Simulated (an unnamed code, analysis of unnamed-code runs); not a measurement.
# The substitutional impurity Ga_Al in Al2O3 (R-3c) at charge −1, part 2 of 2

How does the lattice of Al2O3 (R-3c) respond to Ga_Al at charge −1, and which states lie at the filling edge? The model is a cell of 80 host atoms with 1 Al taken out and 1 Ga put in.

unnamed code; plane-wave PAW DFT, PBE; relaxation and single points of a defect supercell at fixed charge in a uniform background.

So far: The structure; Geometry, PBE.

### 3. Single point

Level of this step: plane-wave PAW DFT, PBE; single point of a charged defect supercell on the structure relaxed with PBE; PAW set soft_1 (unnamed code).

This run also reports how far each state near the gap is spread, and the spin density at the nuclei.

The input, qm1_M1.point/input.yaml:

```yaml
crystal:
  checkpoint: "../qm1_M1.relax_smeared.run"
  host: checkpoint
total_charge: -1
basis:
  ecutwfc: 420
  xc_grid: 2
hamiltonian:
  xc: pbe
  pseudopotentials: { kind: paw, paw: { folder: soft_1 } }
kpoints:
  mp_grid: { grid: [1, 1, 1] }
magnetization:
  spin_polarized: true
  initial_magnetization: 1
  spin_locking: { lock_magnetization: hard }
scf:
  occupations: { method: fermi_dirac, width: 0.01 }
  max_iter: 60
output:
  forces: true
  eigenvalues: true
  charged_corrections:
    epsilon: [3.29, 3.29, 3.26]
    static_epsilon: [9.66, 9.66, 11.75]
    defect_position: [0.426056, 0.426056, 0.426056]
  eigenstates: { localisation: true }
  populations: true
  efg: {}
  band_densities: [{ bands: [v1, v1] }, { bands: [c1, c1] }]
  write_density: true
  write_potential: true
  volumetric_format: npy
checkpoint:
  read: "../qm1_M1.relax_smeared.run"
  write: "../qm1_M1.point.run"
  compress: false
  write_wavefunctions: false
  write_every: 100000
```

The run is started by

```console
dft run input.yaml --threads 4 --pin off --max-ram 7536MiB --backend cpu --events-out ev --progress --plain --runs-dir out
```

Numbers of over 12 decimals in the logs are rounded to 6 here.

Log:

```text
[...]
Warning: the atoms were moved onto the symmetric positions of the space group found under crystal.symmetry.tolerance 1.0e-5 (fractional; [...]
Warning: checkpoint.read: the run can stay near the saved state's solution: 80 site(s) moved relative to the saved geometry (max |Δs| = 7.680e-6 fractional); [...]
crystal.checkpoint: the structure is that of <dir>, a `relax` run, at its step 9: its result, under pbe at a charge of -1 e; 80 atoms read, 0 with a starting moment; crystal.structure_sha256 for this input is
[...]
Crystal: 80 atoms, lattice volume = 700.532 Å³
Basis set: ecut = 420 eV, 13721 PW (Γ), exchange–correlation on 144×144×144 points (8 copies of the dense FFT grid, shifted against one another)
Bands: 278, of which v1, the nominal top of the filled ones, is band 198 counted from 1 (197 counted from 0)
Symmetry: 3 space group operations
[...]
k-points: 1
[...]
Starting moments: Σ|m| = 1 μB on 80 of 80 sites; this step starts from the density that it was given
[...]
iter 1 solved again at ethr=5.83e-8 eV; its pass at ethr=3.10e-3 eV (dr2=2.30e-4 eV) is discarded
[...]
SCF iter   3: F=-47786.170097 eV  HF=-47786.170097 eV  |F-HF|=7.49e-9  |Δ(HF+E_count)|=   1.18e-8  Δρ=7.95e-7 (↑7.91e-7 ↓7.95e-7)  dr2=1.08e-8  dr2_m=5.37e-12  M=1.000 μB ∫|m|=1.093 μB  ethr=2.53e-11  ⟨swp⟩=18.0  Hψ=3634  notcnv=0
SCF 1 converged in 3 iterations: F = -47786.170097 eV  dr2 = 1.08e-8
[...]
SCF converged after 3 iterations
Magnetization: 1.0000 μB (198.0000 up, 197.0000 down)
Absolute magnetization: 1.0410 μB (∫|ρ↑−ρ↓|, with the PAW one-centre terms)
[...]
Per-site moments (μB) at R_I (Å): [(0.00181501, 0.782122), (0.081008, 0.805161), (0.00323666, 0.771859), [... 77 left out ...]
Free energy (F): -47786.170097 eV
[...]
Internal energy: -47786.170097 eV  (E = F + TS)
E sigma→0 (E₀):  -47786.170097 eV
Fermi energy:    12.928309 (↑ 13.479073, ↓ 10.228243) eV
[...]
--- Forces (eV/Å), atoms counted from 1 ---
  atom   1  Al     0.00000000    -0.00000000    -0.00095914
  atom   2  Ga     0.00000000     0.00000000     0.00060304
  [... 15 atoms left out ...]
  atom  18  O     -0.00022575     0.00032557     0.00052556
  [... 1 atom left out ...]
  atom  20  O      0.00000977    -0.00064635    -0.00126686
  [... 4 atoms left out ...]
  atom  25  O      0.00039483     0.00003272     0.00052556
  atom  26  O     -0.00056464     0.00031472    -0.00126686
  [... 6 atoms left out ...]
  atom  33  Al     0.00128277     0.00005999     0.00059988
  [... 13 atoms left out ...]
  atom  47  O     -0.00016907    -0.00035829     0.00052556
  [... 1 atom left out ...]
  atom  49  O      0.00055488     0.00033163    -0.00126686
  [... 3 atoms left out ...]
  atom  53  Al    -0.00069334     0.00108092     0.00059988
  [... 27 atoms left out ...]
  max |Σ_I F_I| component: 1.41e-4 eV/Å
--- PAW observables at the nuclei: V_zz in 10²¹ V/m², potentials from the cell's mean, atoms counted from 1 ---
  atom   1  Al V_zz =    +0.485685   η = 0.0000   by run symmetry: allowed
            electrostatic potential = -1231.108126 V   contact ρ = 10123.317524 e/Å³   contact ρ_s (e/Å³): all electrons +0.232467, valence +0.237174
  atom   2  Ga V_zz =    +4.065882   η = 0.0000   by run symmetry: allowed
[...]
atom  18  O  V_zz =    -3.893132   η = 0.5859   by run symmetry: allowed
[...]
atom  20  O  V_zz =    -4.025381   η = 0.5579   by run symmetry: allowed
[...]
atom  25  O  V_zz =    -3.893132   η = 0.5859   by run symmetry: allowed
[...]
atom  26  O  V_zz =    -4.025381   η = 0.5579   by run symmetry: allowed
[...]
atom  33  Al V_zz =    +0.549851   η = 0.3701   by run symmetry: allowed
[...]
atom  47  O  V_zz =    -3.893132   η = 0.5859   by run symmetry: allowed
[...]
atom  49  O  V_zz =    -4.025381   η = 0.5579   by run symmetry: allowed
[...]
atom  53  Al V_zz =    +0.549851   η = 0.3701   by run symmetry: allowed
[...]
F Makov-Payne    = n/a  (the rows are of the electrons' constant alone; dft place-levels tells what screens the charge)
[...]
--- Band table (eV) ---
[...]
--- Löwdin populations: 80 sites ---
  site symbol       q [e]    m [muB]
     0     Al      1.7460     0.0082
     1     Ga     12.1130     0.2362
  [... 15 atoms left out ...]
    17      O      6.7831     0.0224
  [... 1 atom left out ...]
    19      O      6.7612     0.0421
  [... 4 atoms left out ...]
    24      O      6.7831     0.0224
    25      O      6.7612     0.0421
  [... 6 atoms left out ...]
    32     Al      1.7378     0.0105
  [... 13 atoms left out ...]
    46      O      6.7831     0.0224
  [... 1 atom left out ...]
    48      O      6.7612     0.0421
  [... 3 atoms left out ...]
    52     Al      1.7378     0.0105
  [... 27 atoms left out ...]
  spilling = 0.007324 (of n_electrons = 395.000000)
--- Band densities, each state counted as filled ---
  window                                       electrons  max residual (eV)  cut levels
  bands: [v1, v1]                    1.000000 + 1.000000             1.0e-4           0
  bands: [c1, c1]                    1.000000 + 1.000000             1.9e-4           0
```

Wall time 25 s (4 threads of Arm Neoverse V1, shared host); peak memory 1.4 GiB; 93 s of CPU time.

The column dr2 measures how far the density is from self-consistency, as an energy; F and HF (Harris–Foulkes) agree once it is small.

States next to the filling edge at the first k-point, on the run's own zero (eigenstates.tsv). The participation number counts the atoms that a state is spread over, of 80; bands count from 0.

| spin | band | energy (eV) | occupation | participation | largest share on | share |
| --- | --- | --- | --- | --- | --- | --- |
| down | 191 | 7.234 | 1.00 | 29.2 | O18 | 0.07 |
| down | 192 | 7.350 | 1.00 | 24.3 | O40 | 0.10 |
| down | 193 | 7.350 | 1.00 | 24.3 | O66 | 0.11 |
| down | 194 | 7.444 | 1.00 | 28.9 | O25 | 0.11 |
| down | 195 | 7.444 | 1.00 | 28.9 | O18 | 0.10 |
| down | 196 | 7.451 | 1.00 | 50.8 | O18 | 0.03 |
| down | 197 | 12.999 | 0.00 | 31.0 | Ga2 | 0.14 |
| down | 198 | 14.269 | 0.00 | 11.5 | Ga2 | 0.26 |
| down | 199 | 15.724 | 0.00 | 65.9 | Ga2 | 0.04 |
| down | 200 | 15.922 | 0.00 | 68.9 | Al32 | 0.02 |
| down | 201 | 16.330 | 0.00 | 68.2 | Ga2 | 0.04 |
| up | 192 | 7.326 | 1.00 | 21.9 | O59 | 0.13 |
| up | 193 | 7.326 | 1.00 | 21.9 | O66 | 0.10 |
| up | 194 | 7.422 | 1.00 | 34.8 | O18 | 0.09 |
| up | 195 | 7.422 | 1.00 | 34.8 | O25 | 0.08 |
| up | 196 | 7.436 | 1.00 | 52.3 | O18 | 0.03 |
| up | 197 | 12.858 | 1.00 | 21.6 | Ga2 | 0.17 |
| up | 198 | 14.101 | 0.00 | 15.4 | Ga2 | 0.22 |
| up | 199 | 15.653 | 0.00 | 57.5 | Ga2 | 0.06 |
| up | 200 | 15.889 | 0.00 | 69.6 | Al32 | 0.02 |
| up | 201 | 16.265 | 0.00 | 59.8 | Ga2 | 0.06 |
| up | 202 | 16.419 | 0.00 | 40.4 | Ga2 | 0.06 |

Under PBE at the zone centre alone, the highest filled state is spin up, spread over 22 of 80 atoms, and the lowest empty one, 0.14 eV above it, is spin down, spread over 31 of 80 atoms.

Valence electrons by atom (Löwdin), nearest atoms first, with the excess over far atoms of the same element, which can also hold differences between inequivalent host sites (the log counts sites from 0):

| atom | distance from the centre (Å) | electrons | excess |
| --- | --- | --- | --- |
| Ga2 | 0.14 | 12.113 | - |
| O49 | 2.01 | 6.761 | -0.034 |
| O20 | 2.01 | 6.761 | -0.034 |
| O26 | 2.01 | 6.761 | -0.034 |
| O18 | 2.07 | 6.783 | -0.012 |
| O25 | 2.08 | 6.783 | -0.012 |
| O47 | 2.08 | 6.783 | -0.012 |
| Al1 | 2.63 | 1.746 | 0.006 |

The largest moments in the atoms' spheres: Ga2 0.08, O49 0.04, O20 0.04, O26 0.04, O18 0.02, O25 0.02 μB.

Contact couplings A = (2/3) μ0 ge μB gN μN ρs / (2S h), for each element's most abundant magnetic isotope:

| atom | isotope | distance from the centre (Å) | contact spin density (e/Å³) | A (MHz) |
| --- | --- | --- | --- | --- |
| Ga2 | 69Ga | 0.14 | 25.8 | 4106.0 |
| O20 | 17O | 2.01 | 1.72 | -154.8 |
| O26 | 17O | 2.01 | 1.72 | -154.8 |
| O49 | 17O | 2.01 | 1.72 | -154.8 |
| O18 | 17O | 2.07 | 1.05 | -94.7 |
| O25 | 17O | 2.08 | 1.05 | -94.7 |
| O47 | 17O | 2.08 | 1.05 | -94.7 |
| Al71 | 27Al | 5.80 | 0.463 | 80.0 |
| Al14 | 27Al | 3.54 | 0.412 | 71.2 |
| Al24 | 27Al | 3.55 | 0.412 | 71.2 |

Spin density in the ac plane at fractional y = 0.426, through the centre, with atoms of Ga and O and Al within 0.45 Å of it.

Ten even steps from '_' (-0.18 e/Å³) to '@' (0.05 e/Å³), each cell a mean:
```
##########################################################
##########################################################
##########################################################
##########################################################
##########%%%%############################################
##########%%%%%%##########################################
##########################################################
################%%%%######################################
##############%%@@@@%%####################################
################%%%%%%####################################
####################%%%%%%%%%%############################
################%%%%@@@@@@@@%%%%##########################
################%%%%@@##==%%@@%%%%########################
##################%%@@%%__..@@@@%%########################
####################%%@@%%##@@@@%%%%######################
######################%%@@@@@@@@%%%%######################
##########################%%%%%%%%%%%%####################
############################%%############################
##########################%%%%%%##########################
##############################%%%%########################
##########################################################
##########################################################
##########################################################
##########################################################
```
Columns run along a (10.4 Å), rows up along c (10.4 Å). Atoms in or near the plane, at fractional coordinates: Ga at (0.43, 0.43), O at (0.03, 0.22), O at (0.28, 0.13), Al at (0.43, 0.93), O at (0.03, 0.72), O at (0.26, 0.64), Al at (0.93, 0.43), O at (0.53, 0.21), O at (0.78, 0.12), Al at (0.93, 0.93), O at (0.53, 0.72), O at (0.78, 0.62).

Valence density in the ac plane at fractional y = 0.426, through the centre, with atoms of Ga and O and Al within 0.45 Å of it. It is the smooth field of the valence electrons, not physical close to the nuclei.

Values in e/Å³, 13 rows by 16 columns, each cell a mean:
```
 0  0  0  0  0  0  0  0  0  0  0  0  0  0  0  0
 0  0  0  0  1  0  0  0  0  0  0  0  1  0  0  0
 0  0  0  0  0  0  0  1  0  0  0  0  0  0  0  1
 3  1  0  1  1  0  0  2  3  1  0  1  1  0  0  2
 1  1  0  1  3  2  0  0  2  1  0  1  3  2  0  0
 0  0  0  0  0  1  0  0  0  0  0  0  1  1  0  0
 0  0  0  0  0  1  6  3  0  0  0  0  0  0  0  0
 0  0  0  0  1  0  9 17  1  0  0  0  1  0  0  0
 0  0  0  0  0  0  0  1  0  0  0  0  0  0  0  0
 1  0  0  0  0  0  0  1  1  0  0  0  0  0  0  1
 3  1  0  1  3  1  0  1  3  1  0  1  3  1  0  1
 0  0  0  0  2  2  0  0  1  1  0  0  2  2  0  0
 0  0  0  0  0  0  0  0  0  0  0  0  0  0  0  0
```
Columns run along a (10.4 Å), rows up along c (10.4 Å). Atoms in or near the plane, at fractional coordinates: Ga at (0.43, 0.43), O at (0.03, 0.22), O at (0.28, 0.13), Al at (0.43, 0.93), O at (0.03, 0.72), O at (0.26, 0.64), Al at (0.93, 0.43), O at (0.53, 0.21), O at (0.78, 0.12), Al at (0.93, 0.93), O at (0.53, 0.72), O at (0.78, 0.62).

Electrostatic potential energy in the ac plane at fractional y = 0.426, through the centre, with atoms of Ga and O and Al within 0.45 Å of it. With pseudopotentials it is smooth inside the atoms' cores, unlike the true potential.

Values in eV, 13 rows by 16 columns, each cell a mean:
```
  6  13  13  11   9  -2   7   2   6  13  13  11   9  -2   7   2
 -3  10  11   7   5   6   0   2  -3  10  11   7   5   6   0   2
  4  10  12   6  -4   2   8   3   5  10  11   5  -4   2   8   2
-15   7  12   5  -7   2   9  -8 -15   7  12   9  -3   2   8  -8
 -3   3   9   7 -18  -8  11  11  -4   3   9   8 -19 -11  11  11
 13  12  10  10   8   2   7  11  13  11   9  10   6  -3   8  12
 11  13  13  12  10   3  10   6   9  13  13  11   9  -3   0   1
  0  12  12   9   9   6   9  14   5  11  12   9   8   2   4   8
 -1  10  11   5  -1   5   7   5   2   9  11   5   0   5   4  -2
 -1  11  12   9  -1  -1   8   0   2  11  12   9  -1  -1   8  -3
-19   1  11   7 -15   0  10   0 -20   1  11   7 -15  -1  10   2
 11   9   8  10  -6 -13  10  13   9   7   8  10  -6 -13  10  13
 13  13  11  11   9   0   0   8  13  13  12  11   9   0   0   8
```
Columns run along a (10.4 Å; values clipped at the 3rd and 97th percentile), rows up along c (10.4 Å). Atoms in or near the plane, at fractional coordinates: Ga at (0.43, 0.43), O at (0.03, 0.22), O at (0.28, 0.13), Al at (0.43, 0.93), O at (0.03, 0.72), O at (0.26, 0.64), Al at (0.93, 0.43), O at (0.53, 0.21), O at (0.78, 0.12), Al at (0.93, 0.93), O at (0.53, 0.72), O at (0.78, 0.62).

From the caveats of place-levels on the PBE run of this state at the zone centre alone, each cut to its opening words:

- charge −1 (1 μB): it parts from the run at its places by a charge that spreads by about 1.9 Å along one vector (1.4 Å or more is wide), by its potential at epsilon [3.29, 3.29, [...]
- charge −1 (1 μB): its only k-point is the zone centre, where a defect's energies can be off by tenths of an eV or more
- charge −1 (1 μB): flagged: stability check not made

### 4. What came out

| Quantity | Value |
| --- | --- |
| charge | −1 |
| total moment | 1.00 μB, locked in the input |
| energy gained in the first finished relaxation of this state as set up | 2.20 eV, from the randomly displaced start |
| largest displacement from the ideal sites | 0.15 Å |
| neighbours of Ga2 | O 1.95, O 1.95, O 1.95, O 2.18, O 2.18, O 2.18 Å |
| move of Ga2 off its site | 0.14 Å |
| highest filled state at the first k-point | spin up, spread over 22 of 80 atoms |
| lowest empty state at the first k-point | 0.14 eV above it, spin down, spread over 31 of 80 atoms |

What this shows: At charge −1 the cell relaxes by 2.20 eV from its start (a figure that depends in part on that start) in its first finished relaxation; after the last one (PBE) atoms stand up to 0.15 Å from the ideal sites; at the first k-point the highest filled state is spread over 22 of 80 atoms and the lowest empty one lies 0.14 eV above it. place-levels (PBE) holds charge −1 at 1 μB. The energy fell by 2.196 eV from the randomly displaced start; against the sites as typed, Ga2 ends farthest off, by 0.15 Å, once the mean shift is taken out. Against a neutral run at the same places, place-levels reads the difference in charge as wide (1.87 Å where it is widest against the cell, wide from 1.37 Å); the carrier so read can be that of either run. Under PBE the spin or a carrier reads as spread out; as far as it is, those hyperfine couplings shrink as the cell grows and aren't those of a centre alone. Limits: sampling at the zone centre alone can move energies of charged and open-shell states by tenths of an eV or more in cells of this size; PBE makes the gap too small and tends to spread out bound carriers.

[Logs are printed without paths, hosts, clocks, repeated set-up lines and the standing remarks that a program may print on its own settings, such as how far it seeks lower states.]

[Hosts, paths, dates, database ids (printed as entryN), source tags and the programs' standing remarks are cut or masked in the printed files.]

[A defect's name tells the site on which it was built; relaxed atoms can leave that site.]

[For some hosts the program warned that the k-mesh of the response run may be too coarse for force constants and the static dielectric constant; such warnings are not shown here.]
